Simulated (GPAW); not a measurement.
# C K-edge XANES of H4CN2O (P-42_1m)

What does one-electron theory with a core hole give for the C K edge of H4CN2O (P-42_1m)?

Calculated with GPAW 26.7.0; X-ray absorption from dipole matrix elements to empty bands, plane-wave PAW LDA.

### Step 1. Set-up

Symmetry: P-42_1m, No. 113, tetragonal system. Conventional cell: a = 5.578 Å, b = 5.578 Å, c = 4.686 Å, α = 90.00°, β = 90.00°, γ = 90.00°. Nearest to O lie 1 C at 1.26 Å. N has 2 H at 1.00 Å and 1 C at 1.34 Å nearest. C has 1 O at 1.26 Å and 2 N at 1.34 Å nearest. Nearest to H lie 1 N at 1.00 Å. Nearest to H lie 1 N at 1.00 Å. Farther neighbours and most contacts between anions are not listed.

Structure file:

```cif
data_structure
_symmetry_space_group_name_H-M 'P-42_1m'
_symmetry_Int_Tables_number 113
_cell_length_a 5.5780
_cell_length_b 5.5780
_cell_length_c 4.6860
_cell_angle_alpha 90.000
_cell_angle_beta 90.000
_cell_angle_gamma 90.000
_cell_volume 145.80
loop_
_atom_site_label
_atom_site_type_symbol
_atom_site_symmetry_multiplicity
_atom_site_Wyckoff_symbol
_atom_site_fract_x
_atom_site_fract_y
_atom_site_fract_z
_atom_site_occupancy
O1 O 2 c 0.50000 0.00000 0.40366 1
N1 N 4 e 0.35501 0.14499 0.82160 1
C1 C 2 c 0.50000 0.00000 0.67203 1
H1 H 4 e 0.35690 0.14310 0.03480 1
H2 H 4 e 0.24430 0.25570 0.71590 1
```

### Step 2. Ground state of the crystal

The ground state comes first: it tells whether the system has a gap, which decides how the excited electron is treated.

File scf.py:

```python
import numpy as np
from ase import Atoms
from ase.parallel import parprint, paropen
from gpaw import GPAW, PW, FermiDirac, Mixer, MixerDif, setup_paths
from gpaw.test import gen
setup_paths.insert(0, '.')
gen('C', name='nch1s', xcname='LDA', corehole=(1, 0, 0), write_xml=True)
from gpaw.mpi import world
world.barrier()

atoms = Atoms('O2N4C2H8',
    cell=[[5.578, 0, 0],
     [0, 5.578, 0],
     [0, 0, 4.686]],
    scaled_positions=[[0.5, 0, 0.40366],
     [0, 0.5, 0.59634],
     [0.35501, 0.14499, 0.8216],
     [0.85501, 0.35501, 0.1784],
     [0.64499, 0.85501, 0.8216],
     [0.14499, 0.64499, 0.1784],
     [0.5, 0, 0.67203],
     [0, 0.5, 0.32797],
     [0.3569, 0.1431, 0.0348],
     [0.8569, 0.3569, 0.9652],
     [0.6431, 0.8569, 0.0348],
     [0.1431, 0.6431, 0.9652],
     [0.2443, 0.2557, 0.7159],
     [0.7443, 0.2443, 0.2841],
     [0.7557, 0.7443, 0.7159],
     [0.2557, 0.7557, 0.2841]],
    pbc=True)
atoms.calc = calc = GPAW(legacy_gpaw=True, mode=PW(500, force_complex_dtype=True), xc='LDA', setups={6: 'nch1s'},
    kpts={'size': (5, 5, 5), 'gamma': True}, occupations=FermiDirac(0.05),
    charge=0, mixer=Mixer(0.1, 5, 50), maxiter=150,
    convergence={'density': 0.0001, 'eigenstates': 1e-6}, txt='scf.txt')
energy = atoms.get_potential_energy() + calc.get_reference_energy()
ef = calc.get_fermi_level()
out = dict(energy=energy, fermi=ef, forces=atoms.get_forces().tolist())
parprint(f'all-electron energy {energy:.4f} eV, Fermi level {ef:.4f} eV')
ev = np.array([[calc.get_eigenvalues(k, s) for k in range(len(calc.get_ibz_k_points()))] for s in range(calc.get_number_of_spins())])
out['homo'], out['lumo'], out['counts'] = ev[ev < ef].max(), ev[ev > ef].min(), sorted(set((ev < ef).sum((0, 2)).tolist()))
out['filled'] = (ev[:, 0] < ef).sum(1).tolist()
import json
with paropen('out.json', 'w') as f:
    json.dump(out, f)
```

On the command line:

```sh
$ OMP_NUM_THREADS=1 mpirun -n 4 gpaw python scf.py
```

Numbers of over 12 decimals in the logs are rounded to 6 here.

The log of the run:

```text
Input parameters:
  convergence: {density: 0.0001,
                eigenstates: 1e-06}
  kpts: {gamma: True,
         size: (5, 5, 5)}
  maxiter: 150
  mixer: {backend: pulay,
          beta: 0.1,
          method: separate,
          nmaxold: 5,
          weight: 50}
  mode: {ecut: 500.0,
         force_complex_dtype: True,
         name: pw}
  occupations: {fixmagmom: False,
                name: fermi-dirac,
                width: 0.05}
  setups: {6: nch1s}

Initialize ...

[... PAW data sets ...]

Reference energy: -12073.950662  # eV

Spin-paired calculation

[... convergence settings ...]
Symmetries present (total): 2
  [... symmetry matrices ...]

125 k-points: 5 x 5 x 5 Monkhorst-Pack grid
39 k-points in the irreducible part of the Brillouin zone
       k-points in crystal coordinates                weights
   0:     0.00000000    0.00000000    0.00000000          1/125
   1:     0.00000000    0.00000000    0.20000000          2/125
   2:     0.00000000    0.00000000    0.40000000          2/125
   3:     0.00000000    0.20000000    0.00000000          2/125
   4:     0.00000000    0.20000000    0.20000000          4/125
   5:     0.00000000    0.20000000    0.40000000          4/125
   6:     0.00000000    0.40000000    0.00000000          2/125
   7:     0.00000000    0.40000000    0.20000000          4/125
   8:     0.00000000    0.40000000    0.40000000          4/125
   9:     0.20000000   -0.40000000    0.00000000          2/125
          ...
  38:     0.40000000    0.40000000    0.40000000          4/125

Wave functions: Plane wave expansion
  Cutoff energy: 500.000 eV
  Number of coefficients (min, max): 3678, 3717
  Pulay-stress correction: 0.000000 eV/Ang^3 (de/decut=0.000000)
  Using FFTW library
  Wavefunction extrapolation:
    Improved wavefunction reuse through dual PAW basis

Occupation numbers: Fermi-Dirac:
  width: 0.0500  # eV

Eigensolver
   Davidson(niter=2)

Densities:
  Coarse grid: 30*30*25 grid
  Fine grid: 60*60*50 grid
  Total Charge: 0.000000

Density mixing:
  Method: separate
  Backend: pulay
  Linear mixing parameter: 0.1
  old densities: 5
  Width of damping distribution: 1.1
  Damping of long wavelength oscillations: 50

[... Hamiltonian set-up ...]
Number of atoms: 16
Number of atomic orbitals: 40
Number of bands in calculation: 33
Number of valence electrons: 48
Bands to converge: occupied

... initialized

Initializing position-dependent things.

Density initialized from atomic densities
Creating initial wave functions:
  33 bands from LCAO basis set

Positions:
   0 O      2.789000    0.000000    1.891551    ( 0.0000,  0.0000,  0.0000)
   1 O      0.000000    2.789000    2.794449    ( 0.0000,  0.0000,  0.0000)
   2 N      1.980246    0.808754    3.850018    ( 0.0000,  0.0000,  0.0000)
   3 N      4.769246    1.980246    0.835982    ( 0.0000,  0.0000,  0.0000)
   4 N      3.597754    4.769246    3.850018    ( 0.0000,  0.0000,  0.0000)
   5 N      0.808754    3.597754    0.835982    ( 0.0000,  0.0000,  0.0000)
   6 C      2.789000    0.000000    3.149133    ( 0.0000,  0.0000,  0.0000)
[...]
13 H      4.151705    1.362705    1.331293    ( 0.0000,  0.0000,  0.0000)
  14 H      4.215295    4.151705    3.354707    ( 0.0000,  0.0000,  0.0000)
  15 H      1.426295    4.215295    1.331293    ( 0.0000,  0.0000,  0.0000)

Unit cell:
           periodic     x           y           z      points  spacing
  1. axis:    yes    5.578000    0.000000    0.000000    30     0.1859
  2. axis:    yes    0.000000    5.578000    0.000000    30     0.1859
  3. axis:    yes    0.000000    0.000000    4.686000    25     0.1874

  Lengths:   5.578000   5.578000   4.686000
  Angles:   90.000000  90.000000  90.000000

Effective grid spacing dv^(1/3) = 0.1864

iter:   1  -110.420696
iter:   2  -107.282929   -1.05  -0.71
iter:   3  -102.371474   -0.50  -0.79
iter:   4  -102.293017   -2.28  -1.21
iter:   5  -102.254935   -1.54  -1.26
iter:   6  -102.105047   -1.97  -1.68
iter:   7  -102.064516   -2.17  -1.89
iter:   8  -102.052942   -3.68  -2.22
iter:   9  -102.052353c  -3.39  -2.53
iter:  10  -102.051052c  -4.27  -2.67
iter:  11  -102.051044c  -4.85  -3.04
iter:  12  -102.050969c  -5.73  -3.17
iter:  13  -102.050932c  -5.65  -3.28
iter:  14  -102.050930c  -6.68c -3.61
iter:  15  -102.050932c  -6.69c -3.66
iter:  16  -102.050932c  -7.48c -4.14c

Converged after 16 iterations.

Dipole moment: (-0.000000, -0.000000, 0.000000) |e|*Ang

Energy contributions relative to reference atoms: (reference = -12073.950662)

Kinetic:        +92.084509
Potential:      -93.746302
External:        +0.000000
XC:            -100.224071
Entropy (-ST):   -0.000000
Local:           -0.165068
SIC:             +0.000000
--------------------------
Free energy:   -102.050932
Extrapolated:  -102.050932

Showing only first 2 kpts
 Kpt  Band  Eigenvalues  Occupancy
  0    22     -1.29420    2.00000
  0    23     -0.60020    2.00000
  0    24      4.16698    0.00000
  0    25      5.23347    0.00000

  1    22     -1.29878    2.00000
  1    23     -0.66129    2.00000
  1    24      4.50568    0.00000
  1    25      5.38355    0.00000

Fermi level: 0.64961

Gap: 4.767 eV
Transition (v -> c):
  (s=0, k=0, n=23, [0.00, 0.00, 0.00]) -> (s=0, k=0, n=24, [0.00, 0.00, 0.00])
No difference between direct/indirect transitions

Forces in eV/Ang:
  0 O     0.00000    0.00000   -0.54959
  1 O     0.00000    0.00000    0.54959
  2 N     0.67272   -0.67272   -0.84522
  3 N     0.67272    0.67272    0.84522
  4 N    -0.67272    0.67272   -0.84522
  5 N    -0.67272   -0.67272    0.84522
  6 C     0.00000    0.00000    0.39068
[...]
13 H    -0.78621   -0.78621    0.51447
 14 H     0.78621   -0.78621   -0.51447
 15 H     0.78621    0.78621    0.51447
Scalar-relativistic atomic LDA calculation for C (Carbon, Z=6)
Core hole in 1s state (1s occupation: 2.0)
300 radial gridpoints.
|------------------------------------------------|
|------------------------------------------------|
[... the atom generator's iteration count ...]

Energy contributions:
-------------------------
Kinetic:      +37.233774
XC:            -4.729621
Potential:    -69.944456
-------------------------
Total:        -37.440303

state      eigenvalue         ekin         rmax
-----------------------------------------------
1s^2.0 :    -9.951671    15.733548        0.175
2s^2.0 :    -0.501207     1.649369        1.216
2p^2.0 :    -0.198967     1.233970        1.191
-----------------------------------------------
(units: Bohr and Hartree)

Generating PAW setup
Kinetic energy of the core from tauc = 31.481335
Cutoffs:
rc(s)=1.200
rc(p)=1.200
rc(d)=1.200
rc(vbar)=1.080
rc(comp)=1.200
rc(nct)=1.200

Kinetic energy of the core states: 31.467096
Charge: 0.0
Core electrons: 2.0
Valence electrons: 4.0
Pseudo-core charge: 0.032813
Shape function alpha=6.944
Pseudo-electron charge 4.032078
state    eigenvalue         norm
--------------------------------
2s(2) :    -0.501207     1.045313
*s    :     0.498793
2p(2) :    -0.198967     0.954320
*p    :     0.801033
*d    :     0.000000
--------------------------------

Diagonalizing with gridspacing h=0.050

state   all-electron     PAW
-------------------------------
2s:      -0.501207    -0.501829
2p:      -0.198967    -0.199729
*d:                    0.045938
*f:                    0.074849
-------------------------------
all-electron energy -12176.0016 eV, Fermi level 0.6496 eV
```

Run time: 23 s. Hardware: 4 MPI ranks of Intel Xeon Platinum 8488C (Sapphire Rapids), shared host; peak memory 0.27 GiB; 92 s of CPU time.

The mesh shows a gap of 4.77 eV, so the hole is first treated in a charged cell, without the excited electron.

### Step 3. Reference energy of the cell

The photon energy needs a difference of total energies, so the cell and mesh of the coming hole run are first run without a hole.

This run holds the same structure in another cell (a 5.578 → 4.686 Å, c 4.686 → 5.578 Å).

File scf.py:

```python
import numpy as np
from ase import Atoms
from ase.parallel import parprint, paropen
from gpaw import GPAW, PW, FermiDirac, Mixer, MixerDif, setup_paths
from gpaw.test import gen
setup_paths.insert(0, '.')
gen('C', name='nch1s', xcname='LDA', corehole=(1, 0, 0), write_xml=True)
from gpaw.mpi import world
world.barrier()

atoms = Atoms('O2N4C2H8',
    cell=[[0, 0, 4.686],
     [5.578, 0, 0],
     [0, 5.578, 0]],
    scaled_positions=[[0.40366, 0.5, 0],
     [0.59634, 0, 0.5],
     [0.8216, 0.35501, 0.14499],
     [0.1784, 0.85501, 0.35501],
     [0.8216, 0.64499, 0.85501],
     [0.1784, 0.14499, 0.64499],
     [0.67203, 0.5, 0],
     [0.32797, 0, 0.5],
     [0.0348, 0.3569, 0.1431],
     [0.9652, 0.8569, 0.3569],
     [0.0348, 0.6431, 0.8569],
     [0.9652, 0.1431, 0.6431],
     [0.7159, 0.2443, 0.2557],
     [0.2841, 0.7443, 0.2443],
     [0.7159, 0.7557, 0.7443],
     [0.2841, 0.2557, 0.7557]],
    pbc=True)
atoms.calc = calc = GPAW(legacy_gpaw=True, mode=PW(500, force_complex_dtype=True), xc='LDA', setups={6: 'nch1s'},
    kpts={'size': (4, 3, 3), 'gamma': True}, occupations=FermiDirac(0.02),
    charge=0, mixer=Mixer(0.1, 5, 50), maxiter=150,
    convergence={'density': 0.0001, 'eigenstates': 1e-6}, txt='scf.txt')
energy = atoms.get_potential_energy() + calc.get_reference_energy()
ef = calc.get_fermi_level()
out = dict(energy=energy, fermi=ef, forces=atoms.get_forces().tolist())
parprint(f'all-electron energy {energy:.4f} eV, Fermi level {ef:.4f} eV')
ev = np.array([[calc.get_eigenvalues(k, s) for k in range(len(calc.get_ibz_k_points()))] for s in range(calc.get_number_of_spins())])
out['homo'], out['lumo'], out['counts'] = ev[ev < ef].max(), ev[ev > ef].min(), sorted(set((ev < ef).sum((0, 2)).tolist()))
out['filled'] = (ev[:, 0] < ef).sum(1).tolist()
import json
with paropen('out.json', 'w') as f:
    json.dump(out, f)
```

The log of the run:

```text
Input parameters:
  convergence: {density: 0.0001,
                eigenstates: 1e-06}
  kpts: {gamma: True,
         size: (4, 3, 3)}
  maxiter: 150
  mixer: {backend: pulay,
          beta: 0.1,
          method: separate,
          nmaxold: 5,
          weight: 50}
  mode: {ecut: 500.0,
         force_complex_dtype: True,
         name: pw}
  occupations: {fixmagmom: False,
                name: fermi-dirac,
[...]
2s(2) :    -0.501207     1.045313
*s    :     0.498793
2p(2) :    -0.198967     0.954320
*p    :     0.801033
*d    :     0.000000
--------------------------------

Diagonalizing with gridspacing h=0.050

state   all-electron     PAW
-------------------------------
2s:      -0.501207    -0.501829
2p:      -0.198967    -0.199729
*d:                    0.045938
*f:                    0.074849
-------------------------------
all-electron energy -12176.0008 eV, Fermi level -0.0180 eV
[key lines of the parts left out:]
Converged after 17 iterations.
Dipole moment: (-0.000000, -0.000000, -0.000000) |e|*Ang
Free energy:   -102.050129
Fermi level: -0.01804
```

It took 13 s on 4 MPI ranks; peak memory 0.25 GiB; 50 s of CPU time.

Reference energy: -12176.001 eV with the cores included.

(Continued in part 2 of 2.)

[Banner, clock and machine lines of the logs are left out without a mark of their own.]

[Logs are printed without paths, hosts, clocks, repeated set-up lines and the standing remarks that a program may print on its own settings, such as how far it seeks lower states.]

[Hosts, paths, dates, database ids (printed as entryN), source tags and the programs' standing remarks are cut or masked in the printed files.]

[Lists of maxima count a maximum above −3 eV only where it reaches 4 % of the highest in the window and stands out from its surroundings by 2 % of it (1.5 % where it reaches 55 %); shoulders and weaker maxima are passed over, and of the rest the first, up to two pre-edge ones and the few strongest are named.]
